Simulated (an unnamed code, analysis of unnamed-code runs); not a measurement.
# MgSc2S4 (Fd-3m), nudged elastic band: Mg_i by the interstitialcy path (q = 0)

How high is the barrier when Mg changes place in MgSc2S4 (Fd-3m)? The case: Mg_i by the interstitialcy path, charge 0, in a cell of 56 host atoms with 1 Mg put in.

Method: plane-wave PAW DFT, PBEsol; nudged elastic band between two relaxed defect structures, in the unnamed code.

In doubt: the saddle or end points were not verified (step 4), which bears on barriers.

### 1. The structure

The cell holds 57 atoms: 9 Mg, 16 Sc and 32 S. Its edges and angles: a = 10.581 Å, b = 10.581 Å, c = 10.581 Å, α = 90.0°, β = 90.0°, γ = 90.0°. It derives from MgSc2S4 (space group Fd-3m). Nearest the centre at fractional (0.250, 0.250, 0.129): Mg5 at 1.28 Å, Mg57 at 1.28 Å, S53 at 2.00 Å, S25 at 2.00 Å, Sc17 at 3.27 Å, Sc21 at 3.27 Å, S29 at 3.28 Å, S49 at 3.28 Å.

The cell's shortest repeat is 10.6 Å.

### 2. Relaxation of the start point, charge 0

The ends come first: from an unrelaxed start the top is counted from too high an energy, and the barrier comes out too low. Small random displacements break the symmetry of the ideal sites, so that the defect can distort if it gains by it.

q0.start/input.yaml reads:

```yaml
crystal:
  lattice:
    - [10.5807131, 0.0, 0.0]
    - [0.0, 10.5807131, 0.0]
    - [0.0, 0.0, 10.5807131]
  atoms:
    - { symbol: Mg, position: [0.0, 0.0, 0.0] }
    - { symbol: Mg, position: [0.0, 0.5, 0.5] }
    - { symbol: Mg, position: [0.5, 0.0, 0.5] }
    - { symbol: Mg, position: [0.5, 0.5, 0.0] }
    - { symbol: Mg, position: [0.25, 0.25, 0.25] }
    - { symbol: Mg, position: [0.25, 0.75, 0.75] }
    - { symbol: Mg, position: [0.75, 0.25, 0.75] }
    - { symbol: Mg, position: [0.75, 0.75, 0.25] }
    - { symbol: Sc, position: [0.125, 0.125, 0.625] }
    - { symbol: Sc, position: [0.125, 0.625, 0.125] }
    - { symbol: Sc, position: [0.625, 0.125, 0.125] }
    - { symbol: Sc, position: [0.625, 0.625, 0.625] }
    - { symbol: Sc, position: [0.375, 0.375, 0.625] }
    - { symbol: Sc, position: [0.375, 0.875, 0.125] }
    - { symbol: Sc, position: [0.875, 0.375, 0.125] }
    - { symbol: Sc, position: [0.875, 0.875, 0.625] }
    - { symbol: Sc, position: [0.375, 0.125, 0.875] }
    - { symbol: Sc, position: [0.375, 0.625, 0.375] }
    - { symbol: Sc, position: [0.875, 0.125, 0.375] }
    - { symbol: Sc, position: [0.875, 0.625, 0.875] }
    - { symbol: Sc, position: [0.125, 0.375, 0.875] }
    - { symbol: Sc, position: [0.125, 0.875, 0.375] }
    - { symbol: Sc, position: [0.625, 0.375, 0.375] }
    - { symbol: Sc, position: [0.625, 0.875, 0.875] }
    - { symbol: S, position: [0.38308279, 0.11691721, 0.11691721] }
    - { symbol: S, position: [0.38308279, 0.61691721, 0.61691721] }
    - { symbol: S, position: [0.88308279, 0.11691721, 0.61691721] }
    - { symbol: S, position: [0.88308279, 0.61691721, 0.11691721] }
    - { symbol: S, position: [0.36691721, 0.36691721, 0.86691721] }
    - { symbol: S, position: [0.36691721, 0.86691721, 0.36691721] }
    - { symbol: S, position: [0.86691721, 0.36691721, 0.36691721] }
    - { symbol: S, position: [0.86691721, 0.86691721, 0.86691721] }
    - { symbol: S, position: [0.36691721, 0.13308279, 0.63308279] }
    - { symbol: S, position: [0.36691721, 0.63308279, 0.13308279] }
    - { symbol: S, position: [0.86691721, 0.13308279, 0.13308279] }
    - { symbol: S, position: [0.86691721, 0.63308279, 0.63308279] }
    - { symbol: S, position: [0.11691721, 0.11691721, 0.38308279] }
    - { symbol: S, position: [0.11691721, 0.61691721, 0.88308279] }
    - { symbol: S, position: [0.61691721, 0.11691721, 0.88308279] }
    - { symbol: S, position: [0.61691721, 0.61691721, 0.38308279] }
    - { symbol: S, position: [0.38308279, 0.38308279, 0.38308279] }
    - { symbol: S, position: [0.38308279, 0.88308279, 0.88308279] }
    - { symbol: S, position: [0.88308279, 0.38308279, 0.88308279] }
    - { symbol: S, position: [0.88308279, 0.88308279, 0.38308279] }
    - { symbol: S, position: [0.13308279, 0.36691721, 0.63308279] }
    - { symbol: S, position: [0.13308279, 0.86691721, 0.13308279] }
    - { symbol: S, position: [0.63308279, 0.36691721, 0.13308279] }
    - { symbol: S, position: [0.63308279, 0.86691721, 0.63308279] }
    - { symbol: S, position: [0.13308279, 0.13308279, 0.86691721] }
    - { symbol: S, position: [0.13308279, 0.63308279, 0.36691721] }
    - { symbol: S, position: [0.63308279, 0.13308279, 0.36691721] }
    - { symbol: S, position: [0.63308279, 0.63308279, 0.86691721] }
    - { symbol: S, position: [0.11691721, 0.38308279, 0.11691721] }
    - { symbol: S, position: [0.11691721, 0.88308279, 0.61691721] }
    - { symbol: S, position: [0.61691721, 0.38308279, 0.61691721] }
    - { symbol: S, position: [0.61691721, 0.88308279, 0.11691721] }
    - { symbol: Mg, position: [0.25, 0.25, 0.007651] }
basis:
  ecutwfc: 420
  xc_grid: 2
hamiltonian:
  xc: pbesol
kpoints:
  mp_grid: { grid: [1, 1, 1], shift: [0.25, 0.25, 0.25] }
scf:
  occupations: { method: fixed }
  max_iter: 100
output:
  forces: true
relax:
  f_tol: 0.02
  max_steps: 70
  random_displacement: { amplitude: 0.03, seed: 9672 }
```

On the command line:

```console
> dft run input.yaml --threads 32 --pin off --max-ram 84787MiB --backend cuda --events-out ev --progress --plain --runs-dir out --max-vram 78GiB
```

Numbers of over 12 decimals in the logs are rounded to 6 here.

Log:

```text
[... repeated set-up lines and file paths are left out, and long positions are rounded to six places ...]
[...]
Engine: dft, aarch64-unknown-linux-gnu
[...]
Pseudopotential: Mg, paw, valence charge 10, recommended cutoff 420 eV (normal), Mg.paw
Pseudopotential: Sc, paw, valence charge 11, recommended cutoff 420 eV (normal), Sc.paw
Pseudopotential: S, paw, valence charge 6, recommended cutoff 420 eV (normal), S.paw
Functional definition: PBEsol
[...]
Crystal: 57 atoms, lattice volume = 1184.527 Å³
Basis set: ecut = 420 eV, 23031 PW (Γ), exchange–correlation on 144×144×144 points (8 copies of the dense FFT grid, shifted against one another)
Bands: 286, of which v1, the nominal top of the filled ones, is band 229 counted from 1 (228 counted from 0)
[...]
SCF iter   2: F=—  HF=-79405.359725 eV  |F-HF|=—  |Δ(HF+E_count)|=   1.98e-1  Δρ=4.19e-3  dr2=4.10e-1  ethr=3.16e-4  ⟨swp⟩=3.0  Hψ=445  notcnv=0  defer=55
[...]
SCF iter   9: F=-79405.298223 eV  HF=-79405.298224 eV  |F-HF|=1.13e-6  |Δ(HF+E_count)|=   1.05e-5  Δρ=1.40e-5  dr2=4.48e-6  ethr=2.18e-9  ⟨swp⟩=5.0  Hψ=903  notcnv=0
SCF 1 converged in 9 iterations: F = -79405.298223 eV  dr2 = 4.48e-6
[...]
relax step   1: F+E_penalty+E_count = -79405.29822320 eV  Δ(F+E_penalty+E_count) = +0.000e0 eV  max|allowed force component| = 2.782e0 eV/Å  Δτ_max = 0.0000 Å  (9 SCF iters, dr2 threshold 1.00e-5 eV,  [...]
[... the SCF cycles and remarks between the steps are left out from here to the last step ...]
relax step   9: F+E_penalty+E_count = -79407.59535632 eV  Δ(F+E_penalty+E_count) = +6.051e-5 eV  max|allowed force component| = 2.432e-2 eV/Å  Δτ_max = 0.0140 Å  (8 SCF iters, rejected (line search))
[...]
relax step  10: F+E_penalty+E_count = -79407.59561891 eV  Δ(F+E_penalty+E_count) = -2.021e-4 eV  max|allowed force component| = 1.215e-3 eV/Å  Δτ_max = 0.0070 Å  (7 SCF iters, accepted)
[...]
```

Elapsed: 5.6 s, on 1 × NVIDIA GB200 with 32 threads of Arm Neoverse V2, shared host; peak memory 1.3 GiB.

The steps of the relaxation:

```csv
step,energy less that of the first step (eV),largest force component (eV/Å)
1,0.0000,2.7819
2,-1.7789,1.1388
3,-2.2366,0.2788
4,-1.9781,0.5366
5,-2.2944,0.0530
6,-2.2968,0.0224
7,-2.2971,0.0264
8,-2.2972,0.0228
9,-2.2971,0.0243
10,-2.2974,0.0012
```

Relaxation steps 4, 9 were tried and not accepted.

The atoms that moved most (Å, from the sites as typed, ahead of the random displacement, the mean shift of all atoms taken out):

```csv
atom,dx,dy,dz,length
Mg5,0.000,-0.002,0.427,0.427
Sc17,0.171,-0.178,-0.290,0.381
Sc21,-0.178,0.171,-0.288,0.380
Mg57,-0.016,-0.017,0.198,0.200
S33,0.009,-0.002,-0.162,0.162
S45,-0.002,0.009,-0.161,0.161
S25,0.022,-0.019,0.137,0.140
S53,-0.019,0.021,0.136,0.139
```

Neighbours of Mg57 at the end:

```csv
atom,distance (Å)
S25,2.297
S53,2.297
S49,2.393
S29,2.404
Mg5,2.793
Sc21,2.839
Sc17,2.839
Mg1,3.737
Mg4,3.783
```

Read from the output:

* free energy: -79407.5956 eV
* r.m.s. move of the farther half of the atoms: 0.05903 Å
* largest move from the ideal geometry of this structure, a common shift of the far atoms taken out: 0.4254 Å

The relaxation gained 2.297 eV and ended with a largest force component of 0.0012 eV/Å.

### 3. Relaxation of the end point, charge 0

The end point is relaxed in the same cell and settings, so that the two energies compare. Atoms more than 3.2 Å from the middle of the hop start where the first relaxation left them, the nearer ones on or close to their ideal places, with small random displacements.

q0.end/input.yaml reads:

```yaml
crystal:
  lattice:
    - [10.5807131, 0.0, 0.0]
    - [0.0, 10.5807131, 0.0]
    - [0.0, 0.0, 10.5807131]
  atoms:
    - { symbol: Mg, position: [-0.00067354, -0.00069007, 0.00049994] }
    - { symbol: Mg, position: [-0.00567101, 0.50586516, 0.49713392] }
[... 1 atom line left out ...]
    - { symbol: Mg, position: [0.50039046, 0.50037022, -5.063e-05] }
    - { symbol: Mg, position: [0.25, 0.25, 0.4923] }
[... 11 atom lines left out ...]
    - { symbol: Sc, position: [0.39110778, 0.10807814, 0.84893936] }
[... 3 atom lines left out ...]
    - { symbol: Sc, position: [0.10807327, 0.39112261, 0.84909431] }
[... 3 atom lines left out ...]
    - { symbol: S, position: [0.38308279, 0.11691721, 0.11691721] }
[... 3 atom lines left out ...]
    - { symbol: S, position: [0.36307949, 0.3630398, 0.86873652] }
[... 7 atom lines left out ...]
    - { symbol: S, position: [0.10915343, 0.1091628, 0.38480247] }
[... 3 atom lines left out ...]
    - { symbol: S, position: [0.38995669, 0.38996349, 0.38572548] }
[... 7 atom lines left out ...]
    - { symbol: S, position: [0.13605563, 0.13601624, 0.86669633] }
[... 3 atom lines left out ...]
    - { symbol: S, position: [0.11691721, 0.38308279, 0.11691721] }
[... 3 atom lines left out ...]
    - { symbol: Mg, position: [0.25, 0.25, 0.25] }
basis:
  ecutwfc: 420
  xc_grid: 2
hamiltonian:
  xc: pbesol
kpoints:
  mp_grid: { grid: [1, 1, 1], shift: [0.25, 0.25, 0.25] }
scf:
  occupations: { method: fixed }
  max_iter: 100
output:
  forces: true
relax:
  f_tol: 0.02
  max_steps: 70
  random_displacement: { amplitude: 0.01, seed: 9672 }
```

Log:

```text
[...]
Crystal: 57 atoms, lattice volume = 1184.527 Å³
Basis set: ecut = 420 eV, 23031 PW (Γ), exchange–correlation on 144×144×144 points (8 copies of the dense FFT grid, shifted against one another)
Bands: 286, of which v1, the nominal top of the filled ones, is band 229 counted from 1 (228 counted from 0)
[...]
k-points: 1
[...]
SCF 1 converged in 10 iterations: F = -79404.093442 eV  dr2 = 2.82e-6
[...]
relax step   1: F+E_penalty+E_count = -79404.09344156 eV  Δ(F+E_penalty+E_count) = +0.000e0 eV  max|allowed force component| = 4.265e0 eV/Å  Δτ_max = 0.0000 Å  (10 SCF iters, dr2 threshold 1.00e-5 eV, [...]
[...]
SCF 2 converged in 7 iterations: F = -79406.727991 eV  dr2 = 7.82e-5
[...]
SCF 7 converged in 5 iterations: F = -79407.573457 eV  dr2 = 6.41e-9
relax step   7: F+E_penalty+E_count = -79407.57345717 eV  Δ(F+E_penalty+E_count) = -2.850e-7 eV  max|allowed force component| = 1.786e-2 eV/Å  Δτ_max = 0.0000 Å  (5 SCF iters, accepted)
SCF converged after 5 iterations
[...]
```

Elapsed: 4.3 s, on 1 × NVIDIA GB200 with 32 threads; peak memory 1.3 GiB; 13 s of CPU time.

The steps of the relaxation:

```csv
step,energy less that of the first step (eV),largest force component (eV/Å)
1,0.0000,4.2649
2,-2.6345,2.0799
3,-3.3592,0.3468
4,-3.4552,0.1828
5,-3.4774,0.1150
6,-3.4800,0.0178
7,-3.4800,0.0179
```

The atoms that moved most (Å, from the sites as typed, ahead of the random displacement):

```csv
atom,dx,dy,dz,length
Mg57,0.002,0.001,-0.443,0.443
Sc13,0.133,0.132,0.359,0.405
Sc17,-0.144,0.137,0.315,0.372
Sc21,0.138,-0.144,0.314,0.371
Sc9,-0.145,-0.145,0.291,0.356
S41,-0.052,-0.053,-0.227,0.239
Mg5,0.024,0.027,-0.202,0.205
S29,0.043,0.043,0.184,0.193
```

Neighbours of Mg57 at the end:

```csv
atom,distance (Å)
S25,2.320
S53,2.321
S41,2.607
S37,2.643
Mg5,2.805
S29,3.830
S49,3.891
Sc21,3.979
Sc17,3.979
```

Numbers from this step:

```yaml
free_energy: -79407.5735 eV
r_m_s_move_of_the_farther_half_of_the_atoms: 0.1115 Å
largest_move_from_the_ideal_geometry_of_this_structure_a_common_shift_of_the_far_atoms_taken_out: 0.4397 Å
```

The relaxation gained 3.480 eV and ended with a largest force component of 0.018 eV/Å. The end lies 0.022 eV above the start.

### 4. Nudged elastic band, charge 0

5 movable images are laid between the ends on a pair-potential path, which keeps atoms from colliding in the first guess. Each image feels the true force across the path and a spring force along it. The highest image is set to climb to the top of the path.

This step: plane-wave PAW DFT, PBEsol; nudged elastic band between two relaxed defect structures.

q0.neb/input.yaml reads:

```yaml
crystal:
  lattice:
    - [10.5807131, 0.0, 0.0]
    - [0.0, 10.5807131, 0.0]
    - [0.0, 0.0, 10.5807131]
  atoms:
    - { symbol: Mg, position: [-0.00029994, -0.0006057, -0.00088209] }
    - { symbol: Mg, position: [-0.00529741, 0.50594953, 0.49575189] }
    - { symbol: Mg, position: [0.50627226, -0.00561709, 0.49572089] }
    - { symbol: Mg, position: [0.50076406, 0.50045459, -0.00143267] }
    - { symbol: Mg, position: [0.25025636, 0.24978241, 0.29029624] }
    - { symbol: Mg, position: [0.25017592, 0.74995353, 0.74640025] }
    - { symbol: Mg, position: [0.75021978, 0.24987863, 0.74640398] }
    - { symbol: Mg, position: [0.75015983, 0.74985685, 0.248535] }
    - { symbol: Sc, position: [0.12283139, 0.12257517, 0.62053754] }
    - { symbol: Sc, position: [0.12606095, 0.62988753, 0.12601843] }
    - { symbol: Sc, position: [0.63020602, 0.12577009, 0.12603083] }
    - { symbol: Sc, position: [0.62628935, 0.62599311, 0.62505667] }
    - { symbol: Sc, position: [0.37830901, 0.3780507, 0.62162271] }
    - { symbol: Sc, position: [0.37517697, 0.87047342, 0.12675074] }
    - { symbol: Sc, position: [0.87078747, 0.37488731, 0.12673343] }
    - { symbol: Sc, position: [0.87456806, 0.87427304, 0.62494521] }
    - { symbol: Sc, position: [0.39148138, 0.10816251, 0.84755733] }
    - { symbol: Sc, position: [0.37780495, 0.63020822, 0.3753284] }
    - { symbol: Sc, position: [0.86984818, 0.12262198, 0.37545647] }
    - { symbol: Sc, position: [0.87259951, 0.6275843, 0.87770418] }
    - { symbol: Sc, position: [0.10844687, 0.39120698, 0.84771228] }
    - { symbol: Sc, position: [0.12290246, 0.86954524, 0.37545307] }
    - { symbol: Sc, position: [0.63051231, 0.37752496, 0.37532918] }
    - { symbol: Sc, position: [0.62787525, 0.87230648, 0.87770498] }
    - { symbol: S, position: [0.38542305, 0.11509709, 0.12980921] }
    - { symbol: S, position: [0.38400623, 0.6173297, 0.61786125] }
    - { symbol: S, position: [0.8829839, 0.11619743, 0.61782825] }
    - { symbol: S, position: [0.88433484, 0.61631259, 0.11871962] }
    - { symbol: S, position: [0.36345309, 0.36312416, 0.86735449] }
    - { symbol: S, position: [0.36583154, 0.86883893, 0.36738943] }
    - { symbol: S, position: [0.86914439, 0.36555142, 0.3673792] }
    - { symbol: S, position: [0.86803333, 0.86774226, 0.8679993] }
    - { symbol: S, position: [0.3680293, 0.13294153, 0.61775899] }
    - { symbol: S, position: [0.36786958, 0.63095217, 0.13249718] }
    - { symbol: S, position: [0.87006081, 0.13352752, 0.13292263] }
    - { symbol: S, position: [0.8676108, 0.63314348, 0.63571112] }
    - { symbol: S, position: [0.10952703, 0.10924717, 0.38342044] }
    - { symbol: S, position: [0.11652909, 0.6217925, 0.88228417] }
    - { symbol: S, position: [0.62205313, 0.11623089, 0.88229385] }
    - { symbol: S, position: [0.61918094, 0.6188932, 0.38376617] }
    - { symbol: S, position: [0.39033029, 0.39004785, 0.38434345] }
    - { symbol: S, position: [0.38331908, 0.87748186, 0.88275195] }
    - { symbol: S, position: [0.87774708, 0.3830265, 0.88273837] }
    - { symbol: S, position: [0.88099119, 0.88070375, 0.38356647] }
    - { symbol: S, position: [0.13322194, 0.36775142, 0.61786345] }
    - { symbol: S, position: [0.13382439, 0.86975252, 0.13292288] }
    - { symbol: S, position: [0.63125829, 0.36757033, 0.13250125] }
    - { symbol: S, position: [0.63343658, 0.86731661, 0.63571029] }
    - { symbol: S, position: [0.13642923, 0.13610061, 0.8653143] }
    - { symbol: S, position: [0.13548268, 0.63118446, 0.36680941] }
    - { symbol: S, position: [0.63149151, 0.13520171, 0.36681477] }
    - { symbol: S, position: [0.63280564, 0.6325114, 0.86772474] }
    - { symbol: S, position: [0.11543095, 0.38508296, 0.12971973] }
    - { symbol: S, position: [0.11648891, 0.88271017, 0.61781666] }
    - { symbol: S, position: [0.61760621, 0.38371374, 0.61785461] }
    - { symbol: S, position: [0.61660722, 0.88403763, 0.11871944] }
    - { symbol: Mg, position: [0.24875311, 0.24837524, 0.0263577] }
basis:
  ecutwfc: 420
  xc_grid: 2
hamiltonian:
  xc: pbesol
kpoints:
  mp_grid: { grid: [1, 1, 1], shift: [0.25, 0.25, 0.25] }
scf:
  occupations: { method: fixed }
  max_iter: 100
output:
  forces: true
neb:
  images: 5
  f_tol: 0.04
  climbing: true
  initial_path: idpp
  max_iterations: 45
  order_check: false
  final_atoms:
    - { symbol: Mg, position: [-0.00454909, -0.00480132, 0.00036699] }
    - { symbol: Mg, position: [0.00011623, 0.50165541, 0.49863877] }
[... 1 atom line left out ...]
    - { symbol: Mg, position: [0.506878, 0.50663417, 0.00277137] }
    - { symbol: Mg, position: [0.25291621, 0.25293552, 0.47055708] }
[... 11 atom lines left out ...]
    - { symbol: Sc, position: [0.37815155, 0.12144882, 0.87600254] }
[... 3 atom lines left out ...]
    - { symbol: Sc, position: [0.1216973, 0.37791728, 0.87605738] }
[... 3 atom lines left out ...]
    - { symbol: S, position: [0.39131282, 0.10976059, 0.11306027] }
[... 3 atom lines left out ...]
    - { symbol: S, position: [0.36772463, 0.36747653, 0.88343028] }
[... 7 atom lines left out ...]
    - { symbol: S, position: [0.11672815, 0.11645255, 0.36812737] }
[... 3 atom lines left out ...]
    - { symbol: S, position: [0.38562821, 0.38536317, 0.36159615] }
[... 7 atom lines left out ...]
    - { symbol: S, position: [0.13358336, 0.13333551, 0.87722208] }
[... 3 atom lines left out ...]
    - { symbol: S, position: [0.11002318, 0.39105564, 0.1131067] }
[... 3 atom lines left out ...]
    - { symbol: Mg, position: [0.25082242, 0.25053164, 0.20546354] }
```

Log:

```text
Warning: neb: disabling space-group detection — the band's intermediate images generally break the endpoint symmetry, so the full k-mesh is solved, and no spatial operation symmetrises the density, ex [...]
[...]
Crystal: 57 atoms, lattice volume = 1184.527 Å³
Basis set: ecut = 420 eV, 23031 PW (Γ), exchange–correlation on 144×144×144 points (8 copies of the dense FFT grid, shifted against one another)
Bands: 286, of which v1, the nominal top of the filled ones, is band 229 counted from 1 (228 counted from 0)
[...]
k-points: 1
[...]
SCF iter   1: F=—  HF=-79407.808479 eV  |F-HF|=—  |Δ(HF+E_count)|=         —  Δρ=6.25e-3  dr2=8.25e-1  ethr=1.77e-3  ⟨swp⟩=5.0  Hψ=784  notcnv=0  defer=53
[...]
SCF iter   2: F=—  HF=-79407.617724 eV  |F-HF|=—  |Δ(HF+E_count)|=   1.91e-1  Δρ=2.66e-3  dr2=9.27e-2  ethr=1.80e-4  ⟨swp⟩=2.0  Hψ=466  notcnv=0  defer=55
[...]
SCF iter  11: F=-79407.595619 eV  HF=-79407.595619 eV  |F-HF|=4.15e-8  |Δ(HF+E_count)|=   3.84e-8  Δρ=1.40e-6  dr2=5.80e-8  ethr=2.18e-11  ⟨swp⟩=5.0  Hψ=874  notcnv=0
SCF 1 converged in 11 iterations: F = -79407.595619 eV  dr2 = 5.80e-8
[...]
SCF 11 converged in 11 iterations: F = -79407.034802 eV  dr2 = 2.20e-8
[...]
SCF 71 converged in 10 iterations: F = -79408.020752 eV  dr2 = 2.32e-8
[...]
SCF 87 converged in 6 iterations: F = -79407.554562 eV  dr2 = 1.98e-8
[...]
```

The job ended after 23 s (1 × NVIDIA GB200 with 32 threads; peak memory 1.9 GiB; 93 s of CPU time).

(Part 1 of 2 ends here.)

[Logs are printed without paths, hosts, clocks, repeated set-up lines and the standing remarks that a program may print on its own settings, such as how far it seeks lower states.]

[Hosts, paths, dates, database ids (printed as entryN), source tags and the programs' standing remarks are cut or masked in the printed files.]
